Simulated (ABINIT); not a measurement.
## One-shot and iterated GW across 7 crystals

Aim: the change of gap from eigenvalue and quasiparticle self-consistency over a set of crystals.

Gaps and energies not marked as measured are computed: ABINIT 10.8.3, plane waves, norm-conserving files.

The database entry behind the starting cell differs from later determinations by our own check (about 0.15 % long (mineral sample)), so it need not match the best structure at ambient conditions.

In doubt: a PseudoDojo file used here is known to give poor structures and forces (in some of the runs), which bears on pressures, cells, forces and phonons.

**1. Method**

Loops that did not settle are left out of this table. Each loop was run until the gap settled to 0.01 to 0.02 eV. evGW0 updates the levels in G alone, evGW those in G and W, QSGW levels and orbitals. Where a scheme ran at other bands or cutoff, its change from its own G0W0 step is added to the G0W0 column.

One of the inputs, for CuI (Marshite):

```
acell 3*1.0 Angstrom
rprim 
  0.000000000000 3.031500000000 3.031500000000
  3.031500000000 -0.000000000000 3.031500000000
  3.031500000000 3.031500000000 0.000000000000
ntypat 2
znucl 29 53
natom 2
typat 1 2
xred 
  0.250000000000 0.250000000000 0.250000000000
  0.000000000000 0.000000000000 0.000000000000
pp_dirpath "pseudos"
pseudos "Cu.upf, I.upf"
ecut 42
ngkpt 4 4 4
nshiftk 1
shiftk 0 0 0
kptopt 1
chksymbreak 0
istwfk *1
occopt 1
irdwfk 1
optdriver 4
nband 308
gwcalctyp 0
ecutsigx 42
symsigma 1
nkptgw 1
kptgw 
  0.0000000000 0.0000000000 0.0000000000
bdgw 
  11 17
ecuteps 8.4
irdscr 1
ppmodel 1
indata_prefix "in"
outdata_prefix "out"
tmpdata_prefix "tmp"
```

**2. The crystals**

| crystal | space group | atoms | Å³/atom | start | mesh | bands | screening cutoff (eV) |
| --- | --- | --- | --- | --- | --- | --- | --- |
| CuI (Marshite) | F-43m | 2 | 27.9 | PBE | 4×4×4 | 308 | 228.6 |
| BAs (F-43m) | F-43m | 2 | 13.6 | LDA | 4×4×4 | 33 | 108.8 |
| K2Te (Fm-3m) | Fm-3m | 3 | 45.1 | LDA | 2×2×2 | 76 | 87.1 |
| PbI2 (P-3m1) | P-3m1 | 3 | 41.8 | PBE | 3×3×1 | 87 | 87.1 |
| KI (Fm-3m) | Fm-3m | 2 | 44.1 | PBE | 2×2×2 | 66 | 106.1 |
| BiOCl (P4/nmm) | P4/nmm | 6 | 18.5 | PBEsol | 4×4×2 | 81 | 87.1 |
| RbCl (Pm-3m) | Pm-3m | 2 | 30.5 | LDA | 2×2×2 | 33 | 87.1 |

**3. Gaps on the mesh**

In eV.

| crystal | start | G0W0 | evGW0 | QSGW |
| --- | --- | --- | --- | --- |
| CuI (Marshite) | 1.09 | 1.57 | 1.70 | 2.36 |
| BAs (F-43m) | 1.35 | 1.85 | 1.92 | 1.95 |
| K2Te (Fm-3m) | 1.96 | 3.12 | - | 3.69 |
| PbI2 (P-3m1) | 2.80 | 3.55 | 3.66 | 3.82 |
| KI (Fm-3m) | 3.96 | 5.61 | 5.84 | 6.33 |
| BiOCl (P4/nmm) | 2.62 | 3.77 | - | 4.03 |
| RbCl (Pm-3m) | 4.52 | 7.26 | - | 8.37 |

**4. Differences**

| treatment | crystals | mean change from G0W0 (eV) | least | most | mean change (% of the gap) |
| --- | --- | --- | --- | --- | --- |
| evGW0 | 4 | +0.14 | +0.08 | +0.23 | +5 |
| QSGW | 7 | +0.55 | +0.11 | +1.11 | +17 |

**5. Summary of results**

| Quantity | Value |
| --- | --- |
| crystals | 7 |
| nearest to G0W0 | evGW0, +0.14 eV on average |
| farthest from G0W0 | QSGW, +0.55 eV on average |

In words: Against G0W0 the mean changes are +0.14 eV (evGW0) and +0.55 eV (QSGW). Updating W usually weakens the screening, since the gap it sees is wider. Relative to its gap, CuI (Marshite) responds most to QSGW: +0.79 eV on 1.57 eV. Vertex terms are left out. For CuI: a d shell, filled or nearly so, lies near the gap. One-shot GW converges very slowly in bands there, not always from below, and on a semilocal start the gap tends to come out low; starts rich in exact exchange can overshoot instead. The many-body steps are scalar-relativistic: spin-orbit coupling is not in them. In the updated screening the q = 0 part is built from Kohn-Sham bands under a rigid shift, the other q from the quasiparticle levels. For BiClO and PbI2: where an edge is built on 6p states of lead, bismuth or thallium, scalar-relativistic gaps usually stand too wide, by a few tenths to over one eV.

Wall times in the study that this comes from, which may hold more runs than are used here (ABINIT), on shared hosts:

| run | level | formula | atoms | k-mesh | cutoff | bands | screening cutoff | frequencies | hardware | runs | wall time |
| --- | --- | --- | --- | --- | --- | --- | --- | --- | --- | --- | --- |
| SCF | LDA | RbCl; BAs | 2 | 6×6×6 to 8×8×8 | 24 Ha to 44 Ha | – | – | – | 4 MPI ranks of Arm Neoverse V1 | 3 | 6.5 to 17 s each |
| bands | LDA | RbCl; BAs | 2 | – | 24 Ha to 44 Ha | – | – | – | 4 MPI ranks of Arm Neoverse V1 | 3 | 9 to 13 s each |
| states at fixed density | LDA | RbCl; BAs | 2 | 2×2×2 to 6×6×6 | 24 Ha to 44 Ha | 37 to 103 | – | – | 4 MPI ranks of Arm Neoverse V1 | 3 | 4.2 to 68 s each |
| screening | LDA | RbCl; BAs | 2 | 2×2×2 to 6×6×6 | 24 Ha to 44 Ha | 33 to 95 | 3.2 Ha to 6.6 Ha | plasmon pole | 4 MPI ranks of Arm Neoverse V1 | 3 | 2.7 s to 2.5 min each |
| G0W0 self-energy | LDA | RbCl; BAs | 2 | 2×2×2 to 6×6×6 | 24 Ha to 44 Ha | 33 to 95 | 3.2 Ha to 6.6 Ha | plasmon pole | 4 MPI ranks of Arm Neoverse V1 | 3 | 2.7 to 27 s each |
| QSGW self-energy, one cycle | LDA | RbCl; BAs | 2 | 2×2×2 to 4×4×4 | 24 Ha to 44 Ha | 33 to 64 | 3.2 Ha to 6.1 Ha | plasmon pole | 4 MPI ranks of Arm Neoverse V1 | 12 | 4.3 to 70 s each |
| screening, one cycle | LDA | RbCl; BAs | 2 | 2×2×2 to 6×6×6 | 24 Ha to 44 Ha | 33 to 95 | 3.2 Ha to 6.6 Ha | plasmon pole | 4 MPI ranks of Arm Neoverse V1 | 23 | 2.5 s to 2.5 min each |
| SCF | PBEsol | BiClO | 6 | 6×6×4 | 42 Ha | – | – | – | 8 MPI ranks of Intel Xeon 6975P-C (Granite Rapids) | 1 | 79 s |
| bands | PBEsol | BiClO | 6 | – | 42 Ha | – | – | – | 8 MPI ranks of Intel Xeon 6975P-C (Granite Rapids) | 1 | 65 s |
| states at fixed density | PBEsol | BiClO | 6 | 4×4×2 | 42 Ha | 89 | – | – | 8 MPI ranks of Intel Xeon 6975P-C (Granite Rapids) | 1 | 43 s |
| screening | PBEsol | BiClO | 6 | 4×4×2 | 42 Ha | 81 | 3.2 Ha | plasmon pole | 8 MPI ranks of Intel Xeon 6975P-C (Granite Rapids) | 1 | 60 s |
| G0W0 self-energy | PBEsol | BiClO | 6 | 4×4×2 | 42 Ha | 81 | 3.2 Ha | plasmon pole | 8 MPI ranks of Intel Xeon 6975P-C (Granite Rapids) | 1 | 8.6 s |
| QSGW self-energy, one cycle | PBEsol | BiClO | 6 | 4×4×2 | 42 Ha | 81 | 3.2 Ha | plasmon pole | 8 MPI ranks of Intel Xeon 6975P-C (Granite Rapids) | 8 | 3.1 to 3.3 min each |
| screening, one cycle | PBEsol | BiClO | 6 | 4×4×2 | 42 Ha | 81 | 3.2 Ha | plasmon pole | 8 MPI ranks of Intel Xeon 6975P-C (Granite Rapids) | 14 | 25 to 37 s each |
| SCF | PBE | KI; PbI2 | 2 to 3 | 3×3×4 to 6×6×6 | 33 Ha to 34 Ha | – | – | – | 4 MPI ranks of Arm Neoverse V2 | 3 | 10 to 44 s each |
| bands | PBE | KI; PbI2 | 2 to 3 | – | 33 Ha to 34 Ha | – | – | – | 4 MPI ranks of Arm Neoverse V2 | 3 | 20 to 63 s each |
| states at fixed density | PBE | KI; PbI2 | 2 to 3 | 2×2×2 to 4×4×4 | 33 Ha to 34 Ha | 72 to 166 | – | – | 4 MPI ranks of Arm Neoverse V2 | 3 | 11 to 89 s each |
| screening | PBE | KI; PbI2 | 2 to 3 | 2×2×2 to 4×4×4 | 33 Ha to 34 Ha | 66 to 152 | 3.9 Ha to 5 Ha | plasmon pole | 4 MPI ranks of Arm Neoverse V2 | 3 | 3.4 to 69 s each |
| G0W0 self-energy | PBE | KI; PbI2 | 2 to 3 | 2×2×2 to 4×4×4 | 33 Ha to 34 Ha | 66 to 152 | 3.9 Ha to 5 Ha | plasmon pole | 4 MPI ranks of Arm Neoverse V2 | 3 | 3.2 to 14 s each |
| QSGW self-energy, one cycle | PBE | KI | 2 | 4×4×4 | 33 Ha | 151 | 5 Ha | plasmon pole | 4 MPI ranks of Arm Neoverse V2 | 5 | 9 to 9.2 min each |
| screening, one cycle | PBE | KI; PbI2 | 2 to 3 | 2×2×2 to 4×4×4 | 33 Ha to 34 Ha | 66 to 152 | 3.9 Ha to 5 Ha | plasmon pole | 4 MPI ranks of Arm Neoverse V2 | 20 | 2.7 to 44 s each |
| SCF | PBE | KI; PbI2 | 2 to 3 | 6×6×4 to 6×6×6 | 33 Ha to 34 Ha | – | – | – | 4 MPI ranks of Intel Xeon Platinum 8259CL at 2.50GHz (Skylake/Cascade Lake) | 2 | 16 s to 4 min each |
| bands | PBE | KI; PbI2 | 2 to 3 | – | 33 Ha to 34 Ha | – | – | – | 4 MPI ranks of Intel Xeon Platinum 8259CL at 2.50GHz (Skylake/Cascade Lake) | 2 | 30 s to 3.8 min each |
| states at fixed density | PBE | KI | 2 | 2×2×2 | 33 Ha | 48 | – | – | 3 MPI ranks of Intel Xeon Platinum 8259CL at 2.50GHz (Skylake/Cascade Lake) | 1 | 11 s |
| screening | PBE | KI; PbI2 | 2 to 3 | 2×2×2 to 3×3×2 | 33 Ha to 34 Ha | 44 to 108 | 3.2 Ha | plasmon pole | 4 MPI ranks of Intel Xeon Platinum 8259CL at 2.50GHz (Skylake/Cascade Lake) | 2 | 4.2 to 70 s each |
| G0W0 self-energy | PBE | KI; PbI2 | 2 to 3 | 2×2×2 to 3×3×2 | 33 Ha to 34 Ha | 44 to 108 | 3.2 Ha | plasmon pole | 4 MPI ranks of Intel Xeon Platinum 8259CL at 2.50GHz (Skylake/Cascade Lake) | 2 | 4.3 to 16 s each |
| QSGW self-energy, one cycle | PBE | KI; PbI2 | 2 to 3 | 2×2×2 to 3×3×2 | 33 Ha to 34 Ha | 44 to 108 | 3.2 Ha | plasmon pole | 4 MPI ranks of Intel Xeon Platinum 8259CL at 2.50GHz (Skylake/Cascade Lake) | 11 | 11 s to 2.8 min each |
| screening, one cycle | PBE | KI; PbI2 | 2 to 3 | 2×2×2 to 3×3×2 | 33 Ha to 34 Ha | 44 to 108 | 3.2 Ha | plasmon pole | 4 MPI ranks of Intel Xeon Platinum 8259CL at 2.50GHz (Skylake/Cascade Lake) | 18 | 3.7 to 46 s each |
| evGW0 self-energy, one cycle | PBE | KI; PbI2 | 2 to 3 | 2×2×2 to 3×3×2 | 33 Ha to 34 Ha | 66 to 152 | 3.9 Ha | plasmon pole | 4 MPI ranks of Arm Neoverse V2 | 7 | 8.4 to 89 s each |
| evGW self-energy, one cycle | PBE | KI; PbI2 | 2 to 3 | 2×2×2 to 3×3×2 | 33 Ha to 34 Ha | 66 to 152 | 3.9 Ha | plasmon pole | 4 MPI ranks of Arm Neoverse V2 | 6 | 8.3 to 89 s each |
| SCF | PBE | PbI2; CuI | 2 to 3 | 3×3×4 to 6×6×6 | 34 Ha to 42 Ha | – | – | – | 4 MPI ranks of Arm Neoverse V1 | 3 | 20 s to 1.9 min each |
| bands | PBE | PbI2; CuI | 2 to 3 | – | 34 Ha to 42 Ha | – | – | – | 4 MPI ranks of Arm Neoverse V1 | 3 | 21 s to 2.3 min each |
| states at fixed density | PBE | PbI2; CuI | 2 to 3 | 3×3×2 to 4×4×4 | 34 Ha to 42 Ha | 147 to 296 | – | – | 4 MPI ranks of Arm Neoverse V1 | 2 | 2.5 to 4.6 min each |
| screening | PBE | PbI2; CuI | 2 to 3 | 3×3×1 to 4×4×4 | 34 Ha to 42 Ha | 87 to 270 | 3.2 Ha to 6 Ha | plasmon pole | 4 MPI ranks of Arm Neoverse V1 | 3 | 15 s to 3.1 min each |
| G0W0 self-energy | PBE | PbI2; CuI | 2 to 3 | 3×3×1 to 4×4×4 | 34 Ha to 42 Ha | 87 to 270 | 3.2 Ha to 6 Ha | plasmon pole | 4 MPI ranks of Arm Neoverse V1 | 3 | 7 to 49 s each |
| evGW0 self-energy, one cycle | PBE | PbI2 | 3 | 3×3×2 | 34 Ha | 270 | 4.8 Ha | plasmon pole | 4 MPI ranks of Arm Neoverse V1 | 3 | 6.1 min each |
| screening, one cycle | PBE | PbI2; CuI | 2 to 3 | 3×3×1 to 4×4×4 | 34 Ha to 42 Ha | 87 to 270 | 3.2 Ha to 6 Ha | plasmon pole | 4 MPI ranks of Arm Neoverse V1 | 28 | 6.1 s to 1.7 min each |
| evGW self-energy, one cycle | PBE | PbI2 | 3 | 3×3×2 | 34 Ha | 270 | 4.8 Ha | plasmon pole | 4 MPI ranks of Arm Neoverse V1 | 3 | 6.1 min each |
| states at fixed density | PBE | PbI2 | 3 | 3×3×2 | 34 Ha | 118 | – | – | 4 MPI ranks of Intel Xeon Platinum 8259CL at 2.50GHz (Skylake/Cascade Lake) | 1 | 2.1 min |
| SCF | PBE | PbI2 | 3 | 6×6×4 | 34 Ha | – | – | – | 8 MPI ranks of Arm Neoverse V2 | 1 | 55 s |
| bands | PBE | PbI2 | 3 | – | 34 Ha | – | – | – | 8 MPI ranks of Arm Neoverse V2 | 1 | 67 s |
| states at fixed density | PBE | PbI2 | 3 | 3×3×2 | 34 Ha | 129 | – | – | 8 MPI ranks of Arm Neoverse V2 | 1 | 42 s |
| screening | PBE | PbI2 | 3 | 3×3×2 | 34 Ha | 119 | 3.9 Ha | plasmon pole | 8 MPI ranks of Arm Neoverse V2 | 1 | 32 s |
| G0W0 self-energy | PBE | PbI2 | 3 | 3×3×2 | 34 Ha | 119 | 3.9 Ha | plasmon pole | 8 MPI ranks of Arm Neoverse V2 | 1 | 8.1 s |
| evGW0 self-energy, one cycle | PBE | PbI2 | 3 | 3×3×2 | 34 Ha | 119 | 3.9 Ha | plasmon pole | 8 MPI ranks of Arm Neoverse V2 | 3 | 40 to 43 s each |
| screening, one cycle | PBE | PbI2 | 3 | 3×3×2 | 34 Ha | 119 | 3.9 Ha | plasmon pole | 8 MPI ranks of Arm Neoverse V2 | 6 | 14 to 19 s each |
| evGW self-energy, one cycle | PBE | PbI2 | 3 | 3×3×2 | 34 Ha | 119 | 3.9 Ha | plasmon pole | 8 MPI ranks of Arm Neoverse V2 | 3 | 40 to 44 s each |
| SCF | PBE | PbI2 | 3 | 6×6×4 | 34 Ha | – | – | – | 8 MPI ranks of AMD EPYC 9R45 (Zen 5) | 1 | 36 s |
| bands | PBE | PbI2 | 3 | – | 34 Ha | – | – | – | 8 MPI ranks of AMD EPYC 9R45 (Zen 5) | 1 | 46 s |
| states at fixed density | PBE | PbI2 | 3 | 3×3×2 | 34 Ha | 199 | – | – | 8 MPI ranks of AMD EPYC 9R45 (Zen 5) | 1 | 54 s |
| screening | PBE | PbI2 | 3 | 3×3×2 | 34 Ha | 181 | 4 Ha | plasmon pole | 8 MPI ranks of AMD EPYC 9R45 (Zen 5) | 1 | 26 s |
| G0W0 self-energy | PBE | PbI2 | 3 | 3×3×2 | 34 Ha | 181 | 4 Ha | plasmon pole | 8 MPI ranks of AMD EPYC 9R45 (Zen 5) | 1 | 7.9 s |
| QSGW self-energy, one cycle | PBE | PbI2 | 3 | 3×3×2 | 34 Ha | 181 | 4 Ha | plasmon pole | 8 MPI ranks of AMD EPYC 9R45 (Zen 5) | 5 | 42 to 44 s each |
| screening, one cycle | PBE | PbI2 | 3 | 3×3×2 | 34 Ha | 181 | 4 Ha | plasmon pole | 8 MPI ranks of AMD EPYC 9R45 (Zen 5) | 8 | 14 to 17 s each |
| states at fixed density | PBE | PbI2 | 3 | 3×3×1 | 34 Ha | 95 | – | – | 3 MPI ranks of Arm Neoverse V1 | 1 | 29 s |
| QSGW self-energy, one cycle | PBE | PbI2; CuI | 2 to 3 | 3×3×1 to 4×4×4 | 34 Ha to 42 Ha | 87 to 139 | 3.2 Ha to 6 Ha | plasmon pole | 4 MPI ranks of Arm Neoverse V1 | 13 | 19 s to 7.4 min each |
| SCF | LDA | K2Te | 3 | 4×4×4 | 39 Ha | – | – | – | 8 MPI ranks of Arm Neoverse V1 | 1 | 17 s |
| bands | LDA | K2Te | 3 | – | 39 Ha | – | – | – | 8 MPI ranks of Arm Neoverse V1 | 1 | 53 s |
| states at fixed density | LDA | K2Te | 3 | 2×2×2 | 39 Ha | 82 | – | – | 3 MPI ranks × 2 threads of Arm Neoverse V1 | 1 | 18 s |
| screening | LDA | K2Te | 3 | 2×2×2 | 39 Ha | 76 | 3.2 Ha | plasmon pole | 8 MPI ranks of Arm Neoverse V1 | 1 | 7.3 s |
| G0W0 self-energy | LDA | K2Te | 3 | 2×2×2 | 39 Ha | 76 | 3.2 Ha | plasmon pole | 8 MPI ranks of Arm Neoverse V1 | 1 | 5.5 s |
| QSGW self-energy, one cycle | LDA | K2Te | 3 | 2×2×2 | 39 Ha | 76 | 3.2 Ha | plasmon pole | 8 MPI ranks of Arm Neoverse V1 | 6 | 12 s each |
| screening, one cycle | LDA | K2Te | 3 | 2×2×2 | 39 Ha | 76 | 3.2 Ha | plasmon pole | 8 MPI ranks of Arm Neoverse V1 | 10 | 4.6 to 6 s each |
| evGW0 self-energy, one cycle | LDA | BAs | 2 | 6×6×6 | 44 Ha | 95 | 6.6 Ha | plasmon pole | 4 MPI ranks of Arm Neoverse V1 | 3 | 6.3 min each |
| evGW self-energy, one cycle | LDA | BAs | 2 | 6×6×6 | 44 Ha | 95 | 6.6 Ha | plasmon pole | 4 MPI ranks of Arm Neoverse V1 | 2 | 6.3 to 6.4 min each |
| SCF | LDA | BAs | 2 | 8×8×8 | 44 Ha | – | – | – | 4 MPI ranks of Intel Xeon Platinum 8488C (Sapphire Rapids) | 1 | 12 s |
| bands | LDA | BAs | 2 | – | 44 Ha | – | – | – | 4 MPI ranks of Intel Xeon Platinum 8488C (Sapphire Rapids) | 1 | 10 s |
| states at fixed density | LDA | BAs | 2 | 4×4×4 | 44 Ha | 37 | – | – | 4 MPI ranks of Intel Xeon Platinum 8488C (Sapphire Rapids) | 1 | 4.7 s |
| screening | LDA | BAs | 2 | 4×4×4 | 44 Ha | 33 | 4 Ha | plasmon pole | 4 MPI ranks of Intel Xeon Platinum 8488C (Sapphire Rapids) | 1 | 4 s |
| G0W0 self-energy | LDA | BAs | 2 | 4×4×4 | 44 Ha | 33 | 4 Ha | plasmon pole | 4 MPI ranks of Intel Xeon Platinum 8488C (Sapphire Rapids) | 1 | 2.8 s |
| QSGW self-energy, one cycle | LDA | BAs | 2 | 4×4×4 | 44 Ha | 33 | 4 Ha | plasmon pole | 4 MPI ranks of Intel Xeon Platinum 8488C (Sapphire Rapids) | 5 | 40 to 42 s each |
| screening, one cycle | LDA | BAs | 2 | 4×4×4 | 44 Ha | 33 | 4 Ha | plasmon pole | 4 MPI ranks of Intel Xeon Platinum 8488C (Sapphire Rapids) | 7 | 2.4 to 3.8 s each |
| SCF | PBE | CuI | 2 | 6×6×6 | 42 Ha | – | – | – | 8 MPI ranks of Arm Neoverse V1 | 1 | 11 s |
| bands | PBE | CuI | 2 | – | 42 Ha | – | – | – | 8 MPI ranks of Arm Neoverse V1 | 1 | 13 s |
| states at fixed density | PBE | CuI | 2 | 4×4×4 | 42 Ha | 316 | – | – | 8 MPI ranks of Arm Neoverse V1 | 1 | 84 s |
| screening | PBE | CuI | 2 | 4×4×4 | 42 Ha | 308 | 8.4 Ha | plasmon pole | 8 MPI ranks of Arm Neoverse V1 | 1 | 1.9 min |
| G0W0 self-energy | PBE | CuI | 2 | 4×4×4 | 42 Ha | 308 | 8.4 Ha | plasmon pole | 8 MPI ranks of Arm Neoverse V1 | 1 | 21 s |
| evGW0 self-energy, one cycle | PBE | CuI | 2 | 4×4×4 | 42 Ha | 308 | 8.4 Ha | plasmon pole | 8 MPI ranks of Arm Neoverse V1 | 3 | 15 min each |
| screening, one cycle | PBE | CuI | 2 | 4×4×4 | 42 Ha | 308 | 8.4 Ha | plasmon pole | 8 MPI ranks of Arm Neoverse V1 | 4 | 14 s to 1.9 min each |
| evGW self-energy, one cycle | PBE | CuI | 2 | 4×4×4 | 42 Ha | 308 | 8.4 Ha | plasmon pole | 8 MPI ranks of Arm Neoverse V1 | 1 | 15 min |

Each time is that of one step. Some steps read the files of earlier runs, which need not all be listed here.

[Logs are printed without paths, hosts, clocks, repeated set-up lines and the standing remarks that a program may print on its own settings, such as how far it seeks lower states.]

[Left out beforehand: crystals with runaway screening, known faults of the files or negative or very small gaps, and measured values struck by readers.]

[Hosts, paths, dates, database ids (printed as entryN), source tags and the programs' standing remarks are cut or masked in the printed files.]
